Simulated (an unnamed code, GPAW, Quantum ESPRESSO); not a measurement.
# Angle-resolved view of monolayer H-TaSe2, part 4 of 8

How far below the vacuum do the levels of monolayer H-TaSe2 lie, and where along the normal do they sit? The plain 1×1 cell leaves out the charge-density wave that the real sheet forms. Spin–orbit coupling is left out of the bands unless a step names it.

From the literature, measured:
- Band energy, upper non-dispersive band, below Fermi level: 0.3 eV (ARPES; MBE-grown monolayer on bilayer graphene; 10 K; Weak non-dispersive state, seen in the graphene K-point spectrum and overlapping graphene pi bands; charge density wave phase). “Controlling structure and interfacial interaction of monolayer TaSe2 on bilayer graphene”, 2024, pmc:11018566.
- Band energy, first non-dispersive CDW state, below Fermi level: 0.3 eV (ARPES; MBE monolayer on bilayer graphene; Weak non-dispersive feature seen near graphene K point, overlapping graphene pi bands; charge-density-wave phase on a substrate.). “Controlling structure and interfacial interaction of monolayer TaSe2 on bilayer graphene”, 2024, arxiv:2407.19207.

unnamed code, Quantum ESPRESSO 7.5 and GPAW 26.7.0; DFT, PBEsol, plane-wave PAW, default files, scalar-relativistic (the session's first sound run).

So far, work function, upper face (eV): step 3 (relaxation) 5.38; step 4 (layer-resolved bands, DOS and potential) 5.42.

### 6. Quantum ESPRESSO: planar potential

Level of this step: DFT, PBEsol, plane waves, ultrasoft GBRV pseudopotentials, scalar-relativistic (Quantum ESPRESSO).

pp.x writes the bare plus Hartree potential and average.x takes its planar mean, whose flat part in the vacuum is the vacuum level.

pp.in

```
&inputpp
  prefix = 'pes'
  outdir = './tmp'
  filplot = 'v.dat'
  plot_num = 11
/
```

average.in

```
1
v.dat
1.0
400
3
3.779
```

The run is started by

```console
$ OMP_NUM_THREADS=1 pp.x -in pp.in > pp.out
$ OMP_NUM_THREADS=1 average.x < average.in > average.out
```

The log of the run:

```text
[banner, memory and clock lines left out]
Program POST-PROC v.7.5 starts

          URL

     ./tmp/pes.save/

     IMPORTANT: XC functional enforced from input :
     Exchange-correlation= PBESOL
                           (   1   4  10   8   0   0   0)
     Any further DFT definition will be discarded
     Please, verify this is what you really want

     G-vector sticks info

     negative rho (up, down):  4.775E-02 4.775E-02

     Calling punch_plot, plot_num =  11
     Writing data to file  v.dat
     Message from routine chdens:
     namelist plot not found or invalid, exiting
```

Numbers from this step:

* work function, upper face: 5.415 eV
* work function, lower face: 5.415 eV

From the Fermi level. Planar mean, electrostatic potential against z:

z (Å), planar mean, electrostatic potential (eV) and a bar from the least value:
```
      0.0        5.4 ##############################
      0.5        5.4 ##############################
      1.0        5.4 ##############################
      1.5        5.4 ##############################
      2.0        5.4 ##############################
      2.5        5.4 ##############################
      3.0        5.4 ##############################
      3.5        5.4 ##############################
      4.0        5.4 ##############################
      4.5        5.4 ##############################
      5.0        5.4 ##############################
      5.5        5.3 ##############################
      6.0        4.9 #############################
      6.5        2.8 ##########################
      7.0       -5.9 #############
      7.5      -15.0 
      8.0       -7.8 ###########
      8.5       -5.2 ##############
      9.0       -6.1 #############
      9.5       -6.0 #############
     10.0       -4.8 ###############
     10.5      -11.2 ######
     11.0      -13.6 ##
     11.5       -1.6 ####################
     12.0        3.9 ############################
     12.5        5.1 ##############################
     13.0        5.3 ##############################
     13.5        5.4 ##############################
     14.0        5.4 ##############################
     14.5        5.4 ##############################
     15.0        5.4 ##############################
     15.5        5.4 ##############################
     16.0        5.4 ##############################
     16.5        5.4 ##############################
     17.0        5.4 ##############################
     17.5        5.4 ##############################
     18.0        5.4 ##############################
```

### 7. Projected DOS and spectra

projwfc.x splits the states by atom and shell, which the spectra need, since each shell has its own cross section.

projwfc.in

```
&projwfc
  prefix = 'pes'
  outdir = './tmp'
  filpdos = 'pes'
  ngauss = 0
  degauss = 0.00882
  DeltaE = 0.05
  Emin = -30.13
  Emax = 11.87
/
```

The run is started by

```console
$ OMP_NUM_THREADS=1 mpirun -n 8 projwfc.x -in projwfc.in > projwfc.out
```

The log of the run:

```text
[banner, memory and clock lines left out]
Program PROJWFC v.7.5 starts

          URL

     ./tmp/pes.save/

     IMPORTANT: XC functional enforced from input :
     Exchange-correlation= PBESOL
                           (   1   4  10   8   0   0   0)
     Any further DFT definition will be discarded
     Please, verify this is what you really want

     negative rho (up, down):  4.775E-02 4.775E-02

     Gaussian broadening (read from input): ngauss,degauss=   0    0.008820

     Calling projwave ....
     one sub-group per band group will be used

     linear algebra parallelized on   4 procs

  Problem Sizes
  natomwfc =           21
  nx       =           11
  nbnd     =           21
  nkstot   =          148
  npwx     =          705
  nkb      =           61

     Atomic states used for projection
     (read from pseudopotential files):

     state #   1: atom   1 (Se ), wfc  1 (l=0 m= 1)
     state #   2: atom   1 (Se ), wfc  2 (l=1 m= 1)
     state #   3: atom   1 (Se ), wfc  2 (l=1 m= 2)
     state #   4: atom   1 (Se ), wfc  2 (l=1 m= 3)
     state #   5: atom   2 (Ta ), wfc  1 (l=0 m= 1)
     state #   6: atom   2 (Ta ), wfc  2 (l=1 m= 1)
     state #   7: atom   2 (Ta ), wfc  2 (l=1 m= 2)
     state #   8: atom   2 (Ta ), wfc  2 (l=1 m= 3)
     state #   9: atom   2 (Ta ), wfc  3 (l=2 m= 1)
     state #  10: atom   2 (Ta ), wfc  3 (l=2 m= 2)
     state #  11: atom   2 (Ta ), wfc  3 (l=2 m= 3)
     state #  12: atom   2 (Ta ), wfc  3 (l=2 m= 4)
     state #  13: atom   2 (Ta ), wfc  3 (l=2 m= 5)
     state #  14: atom   2 (Ta ), wfc  4 (l=0 m= 1)
     state #  15: atom   2 (Ta ), wfc  5 (l=1 m= 1)
     state #  16: atom   2 (Ta ), wfc  5 (l=1 m= 2)
     state #  17: atom   2 (Ta ), wfc  5 (l=1 m= 3)
     state #  18: atom   3 (Se ), wfc  1 (l=0 m= 1)
     state #  19: atom   3 (Se ), wfc  2 (l=1 m= 1)
     state #  20: atom   3 (Se ), wfc  2 (l=1 m= 2)
     state #  21: atom   3 (Se ), wfc  2 (l=1 m= 3)

 k =   0.0000000000  0.0000000000  0.0000000000
==== e(   1) =   -68.05324 eV ====
     psi = 0.975*[#   5]+0.008*[#   2]+0.008*[#  19]+0.005*[#  14]+0.002*[#   9]
          +0.001*[#   1]+0.001*[#  18]
    |psi|^2 = 1.000
==== e(   2) =   -34.55845 eV ====
     psi = 0.979*[#   6]+0.008*[#  15]+0.004*[#   2]+0.004*[#  19]+0.003*[#   1]
          +0.003*[#  18]
    |psi|^2 = 1.000
==== e(   3) =   -34.44686 eV ====
     psi = 0.738*[#   7]+0.243*[#   8]+0.012*[#  16]+0.004*[#  17]
    |psi|^2 = 1.000
==== e(   4) =   -34.44628 eV ====
     psi = 0.738*[#   8]+0.243*[#   7]+0.013*[#  17]+0.004*[#  16]
    |psi|^2 = 1.000
==== e(   5) =   -14.32623 eV ====
     psi = 0.371*[#  14]+0.302*[#   1]+0.302*[#  18]+0.009*[#   5]+0.007*[#   2]
          +0.007*[#  19]+0.001*[#   9]
    |psi|^2 = 0.999
==== e(   6) =   -13.07468 eV ====
     psi = 0.396*[#  15]+0.294*[#   1]+0.294*[#  18]+0.014*[#   6]
    |psi|^2 = 0.999
==== e(   7) =    -5.74423 eV ====
     psi = 0.268*[#   9]+0.267*[#   2]+0.267*[#  19]+0.072*[#  14]+0.050*[#   1]
          +0.050*[#  18]+0.015*[#   5]
    |psi|^2 = 0.989
==== e(   8) =    -1.95419 eV ====
     psi = 0.457*[#  13]+0.157*[#  12]+0.142*[#   3]+0.142*[#  20]+0.046*[#   4]
          +0.046*[#  21]+0.003*[#  16]+0.001*[#  17]
    |psi|^2 = 0.994
==== e(   9) =    -1.95017 eV ====
     psi = 0.456*[#  12]+0.157*[#  13]+0.142*[#   4]+0.142*[#  21]+0.047*[#   3]
          +0.047*[#  20]+0.003*[#  17]+0.001*[#  16]
    |psi|^2 = 0.994
==== e(  10) =    -1.81300 eV ====
     psi = 0.490*[#   2]+0.490*[#  19]+0.007*[#  15]+0.007*[#   6]
    |psi|^2 = 0.994
==== e(  11) =    -0.83248 eV ====
     psi = 0.356*[#  10]+0.195*[#   3]+0.195*[#  20]+0.117*[#  11]+0.064*[#   4]
          +0.064*[#  21]
    |psi|^2 = 0.992
==== e(  12) =    -0.82344 eV ====
     psi = 0.356*[#  11]+0.195*[#   4]+0.195*[#  21]+0.117*[#  10]+0.064*[#   3]
          +0.064*[#  20]
    |psi|^2 = 0.992
==== e(  13) =     0.47679 eV ====
     psi = 0.655*[#   9]+0.147*[#   2]+0.147*[#  19]+0.007*[#   1]+0.007*[#  18]

    |psi|^2 = 0.962
==== e(  14) =     3.30283 eV ====
     psi = 0.379*[#  11]+0.175*[#   4]+0.175*[#  21]+0.124*[#  10]+0.058*[#   3]
          +0.058*[#  20]
    |psi|^2 = 0.969
==== e(  15) =     3.30691 eV ====
     psi = 0.379*[#  10]+0.175*[#   3]+0.175*[#  20]+0.124*[#  11]+0.058*[#   4]
          +0.058*[#  21]
    |psi|^2 = 0.969
==== e(  16) =     3.40297 eV ====
     psi = 0.277*[#  13]+0.223*[#   3]+0.223*[#  20]+0.095*[#  12]+0.073*[#   4]
          +0.073*[#  21]+0.019*[#  16]+0.006*[#  17]
    |psi|^2 = 0.989
[...]
psi = 0.277*[#  12]+0.223*[#   4]+0.223*[#  21]+0.095*[#  13]+0.073*[#   3]
          +0.073*[#  20]+0.019*[#  17]+0.006*[#  16]
[...]
psi = 0.382*[#  14]+0.098*[#   1]+0.098*[#  18]+0.044*[#   2]+0.044*[#  19]
          +0.034*[#   9]
[...]
psi = 0.104*[#  14]+0.024*[#   1]+0.024*[#  18]+0.014*[#   2]+0.014*[#  19]

[...]
psi = 0.070*[#  15]+0.022*[#   1]+0.022*[#  18]
[...]
psi = 0.014*[#  14]+0.013*[#   9]+0.002*[#   1]+0.002*[#   2]+0.002*[#  18]
          +0.002*[#  19]
[...]
k =   0.0002914201  0.0962487430  0.0000000000
[...]
+0.002*[#  14]
[...]
+0.003*[#  18]
[...]
psi = 0.983*[#   8]+0.010*[#  17]+0.003*[#  14]
[...]
psi = 0.980*[#   7]+0.017*[#  16]+0.001*[#   3]+0.001*[#  20]
[...]
+0.006*[#   2]+0.006*[#  19]+0.002*[#   4]+0.002*[#  21]+0.002*[#  12]
          +0.001*[#   9]
[...]
+0.050*[#  18]+0.014*[#   5]+0.003*[#  17]+0.002*[#  12]+0.001*[#   8]

[...]
+0.008*[#  18]+0.005*[#  17]+0.002*[#   9]
[...]
+0.014*[#  15]+0.004*[#   6]
[...]
psi = 0.586*[#  13]+0.199*[#   3]+0.199*[#  20]+0.010*[#  16]
[...]
psi = 0.472*[#  10]+0.260*[#   3]+0.260*[#  20]
[...]
+0.005*[#  15]+0.003*[#   6]+0.001*[#   1]+0.001*[#  18]
[...]
+0.007*[#   1]+0.007*[#  18]+0.005*[#   4]+0.005*[#  21]
[...]
+0.021*[#  19]+0.014*[#   1]+0.014*[#  18]+0.008*[#   9]+0.002*[#  17]

[...]
+0.019*[#  15]+0.005*[#   2]+0.005*[#  19]
[...]
psi = 0.397*[#  13]+0.283*[#   3]+0.283*[#  20]+0.024*[#  16]
[...]
psi = 0.506*[#  10]+0.233*[#   3]+0.233*[#  20]
[...]
+0.033*[#   4]+0.033*[#  21]+0.018*[#   2]+0.018*[#  19]+0.008*[#  12]

[...]
+0.003*[#   9]+0.003*[#  19]
[...]
+0.035*[#  19]+0.011*[#   1]+0.011*[#  18]+0.004*[#   6]
[...]
psi = 0.466*[#  10]+0.265*[#   3]+0.265*[#  20]
[...]
+0.018*[#   1]+0.018*[#  18]+0.009*[#  15]+0.006*[#   6]
[...]
psi = 0.771*[#  13]+0.104*[#   3]+0.104*[#  20]+0.004*[#  16]
[...]
psi = 0.516*[#  10]+0.233*[#   3]+0.233*[#  20]
[...]
k =   0.0014571004  0.4812437149  0.0000000000
[...]
psi = 0.980*[#   6]+0.007*[#   4]+0.007*[#  21]+0.003*[#  15]
[...]
psi = 0.980*[#   7]+0.013*[#  16]+0.003*[#   3]+0.003*[#  20]
[...]
+0.017*[#  19]+0.012*[#   1]+0.012*[#  18]+0.006*[#   6]
[...]
psi = 0.465*[#  10]+0.265*[#   3]+0.265*[#  20]
[...]
+0.020*[#   1]+0.020*[#  18]+0.009*[#  15]+0.004*[#   6]
[...]
psi = 0.904*[#  13]+0.042*[#   3]+0.042*[#  20]+0.003*[#  16]
[...]
psi = 0.514*[#  10]+0.232*[#   3]+0.232*[#  20]
[...]
psi = 0.027*[#  15]+0.006*[#   4]+0.006*[#  21]+0.001*[#  11]
[...]
k =  -0.0017485205 -0.5774924578  0.0000000000
[...]
psi = 0.980*[#   6]+0.007*[#   4]+0.007*[#  21]+0.004*[#  15]
[...]
psi = 0.980*[#   7]+0.013*[#  16]+0.004*[#   3]+0.004*[#  20]
[...]
psi = 0.400*[#   1]+0.400*[#  18]+0.176*[#  11]+0.021*[#  15]
[...]
+0.013*[#  19]+0.012*[#   1]+0.012*[#  18]+0.007*[#   6]
[...]
psi = 0.465*[#  10]+0.266*[#   3]+0.266*[#  20]
[...]
+0.021*[#   1]+0.021*[#  18]+0.008*[#  15]+0.003*[#   6]
[...]
psi = 0.956*[#  13]+0.018*[#   3]+0.018*[#  20]+0.002*[#  16]
[...]
+0.003*[#   2]+0.003*[#  19]+0.003*[#   1]+0.003*[#  18]
[...]
psi = 0.512*[#  10]+0.232*[#   3]+0.232*[#  20]
[...]
+0.049*[#  12]+0.033*[#  14]+0.003*[#   4]+0.003*[#  21]
[...]
+0.012*[#  21]+0.003*[#   1]+0.003*[#  18]+0.001*[#   6]
[...]
k =   0.0831871317 -0.0484128760  0.0000000000
[...]
+0.050*[#  18]+0.014*[#   5]+0.002*[#  16]+0.001*[#  13]
[...]
k =   0.0834785518  0.0478358670  0.0000000000
[...]
k =   0.0837699719  0.1440846100  0.0000000000
[...]
psi = 0.726*[#   7]+0.254*[#   8]+0.012*[#  16]+0.004*[#  17]
[...]
k =   0.0840613920  0.2403333529  0.0000000000
[...]
k =   0.0843528121  0.3365820959  0.0000000000
[...]
k =   0.0846442322  0.4328308389  0.0000000000
[...]
k =   0.0814386112 -0.6259053338  0.0000000000
[...]
psi = 0.979*[#   6]+0.007*[#   4]+0.007*[#  21]+0.004*[#  15]
[...]
k =   0.0817300313 -0.5296565908  0.0000000000
[...]
psi = 0.979*[#   6]+0.007*[#   4]+0.007*[#  21]+0.004*[#  15]
[...]
k =   0.0820214514 -0.4334078479  0.0000000000
[...]
k =   0.0823128715 -0.3371591049  0.0000000000
[...]
k =   0.0826042916 -0.2409103619  0.0000000000
[...]
k =   0.0828957116 -0.1446616190  0.0000000000
[...]
k =   0.1663742635 -0.0968257520  0.0000000000
[...]
k =   0.1666656836 -0.0005770090  0.0000000000
[...]
psi = 0.979*[#   8]+0.016*[#  17]+0.001*[#   4]+0.001*[#  21]
[...]
[... cut ...]
[...]
k =   0.4162270788 -0.1458156369  0.0000000000
[...]
k =   0.4165184989 -0.0495668940  0.0000000000
[...]
+0.002*[#   2]+0.002*[#  19]+0.001*[#   4]
[...]
+0.002*[#  21]+0.001*[#   3]+0.001*[#  20]
[...]
+0.001*[#   4]+0.001*[#  15]+0.001*[#  21]
[...]
+0.005*[#  20]+0.003*[#   2]+0.003*[#  19]+0.003*[#   9]
[...]
+0.004*[#   3]+0.004*[#  20]+0.003*[#   6]
[...]
+0.003*[#  17]+0.001*[#   8]
[...]
+0.007*[#  19]+0.003*[#   6]
[...]
+0.011*[#  10]+0.006*[#   6]
[...]
+0.007*[#  14]+0.003*[#   1]+0.003*[#  18]+0.003*[#  17]
[...]
+0.004*[#  21]+0.003*[#   1]+0.003*[#  18]+0.002*[#  17]
[...]
+0.001*[#   2]+0.001*[#  19]
[...]
+0.003*[#   3]+0.003*[#  20]+0.001*[#   4]+0.001*[#  21]
[...]
+0.003*[#   5]
[...]
k =   0.4168099190  0.0466818490  0.0000000000
[...]
+0.002*[#   2]+0.002*[#  19]+0.001*[#   4]
[...]
+0.002*[#  21]+0.001*[#   3]+0.001*[#  20]
[...]
+0.001*[#  15]+0.001*[#   4]+0.001*[#  21]
[...]
+0.005*[#  20]+0.003*[#   2]+0.003*[#  19]+0.003*[#   9]
[...]
+0.004*[#   3]+0.004*[#  20]+0.003*[#   6]
[...]
+0.003*[#   8]
[...]
+0.002*[#  17]+0.001*[#   8]
[...]
+0.007*[#  19]+0.003*[#   6]
[...]
+0.005*[#  18]
[...]
+0.001*[#  18]
[...]
+0.011*[#  10]+0.006*[#   6]
[...]
+0.007*[#  14]+0.003*[#   1]+0.003*[#  18]+0.003*[#  17]
[...]
+0.071*[#   2]+0.071*[#  19]+0.010*[#  14]+0.004*[#  16]+0.004*[#   4]
          +0.004*[#  21]+0.003*[#   1]+0.003*[#  18]+0.002*[#  17]
    |psi|^2 = 0.943
==== e(  15) =     3.42716 eV ====
     psi = 0.530*[#  12]+0.275*[#   9]+0.044*[#   4]+0.044*[#  21]+0.040*[#  14]
          +0.009*[#  16]+0.008*[#   3]+0.008*[#  20]+0.006*[#   2]+0.006*[#  19]
          +0.006*[#  13]
    |psi|^2 = 0.977
==== e(  16) =     3.55055 eV ====
     psi = 0.545*[#  11]+0.047*[#  10]+0.041*[#   3]+0.041*[#  20]+0.041*[#   4]
          +0.041*[#  21]+0.040*[#   2]+0.040*[#  19]+0.034*[#   1]+0.034*[#  18]
          +0.023*[#  15]
    |psi|^2 = 0.927
==== e(  17) =     4.98113 eV ====
     psi = 0.457*[#  10]+0.135*[#   4]+0.135*[#  21]+0.062*[#   2]+0.062*[#  19]
          +0.028*[#  11]+0.025*[#   1]+0.025*[#  18]+0.008*[#   3]+0.008*[#  20]
          +0.001*[#  15]
    |psi|^2 = 0.946
==== e(  18) =     6.68244 eV ====
     psi = 0.120*[#  14]+0.113*[#  16]+0.043*[#  17]+0.013*[#  13]+0.011*[#   5]
          +0.011*[#   9]+0.007*[#   1]+0.007*[#  18]+0.007*[#   4]+0.007*[#  21]
          +0.001*[#   2]+0.001*[#  19]
    |psi|^2 = 0.346
==== e(  19) =     6.97955 eV ====
     psi = 0.340*[#  14]+0.046*[#   3]+0.046*[#  20]+0.041*[#   2]+0.041*[#  19]
          +0.033*[#  13]+0.022*[#  17]+0.019*[#   4]+0.019*[#  21]+0.018*[#   1]
          +0.018*[#  18]+0.017*[#   9]+0.011*[#  16]+0.007*[#   5]+0.005*[#  12]

    |psi|^2 = 0.684
==== e(  20) =     7.13628 eV ====
     psi = 0.084*[#  15]+0.014*[#  10]+0.009*[#  11]+0.004*[#   2]+0.004*[#  19]
          +0.003*[#   3]+0.003*[#  20]+0.001*[#   4]+0.001*[#  21]
    |psi|^2 = 0.126
==== e(  21) =     7.63417 eV ====
     psi = 0.129*[#  16]+0.023*[#   1]+0.023*[#  18]+0.016*[#   9]+0.014*[#   2]
          +0.014*[#  19]+0.010*[#   3]+0.010*[#  20]+0.005*[#  17]+0.003*[#  13]
          +0.003*[#   5]
    |psi|^2 = 0.250

 k =   0.4171013390  0.1429305920  0.0000000000
==== e(   1) =   -68.04371 eV ====
     psi = 0.953*[#   5]+0.024*[#  16]+0.008*[#  14]+0.003*[#   3]+0.003*[#  20]
          +0.002*[#  13]+0.001*[#   2]+0.001*[#  19]+0.001*[#
```

This step gave:

- share of occupied states in no projected shell: 0.0056 of the occupied states in the window
- DOS at the Fermi level: 2.593 states/eV/cell

[end of part 4 of 8]

[Logs are printed without paths, hosts, clocks, repeated set-up lines and the standing remarks that a program may print on its own settings, such as how far it seeks lower states.]

[Hosts, paths, dates, database ids (printed as entryN), source tags and the programs' standing remarks are cut or masked in the printed files.]

[Maps of the electrostatic potential energy from the unnamed code leave out the sawtooth potential of an applied field or a dipole correction, so their vacuum need not be flat; work functions include it.]
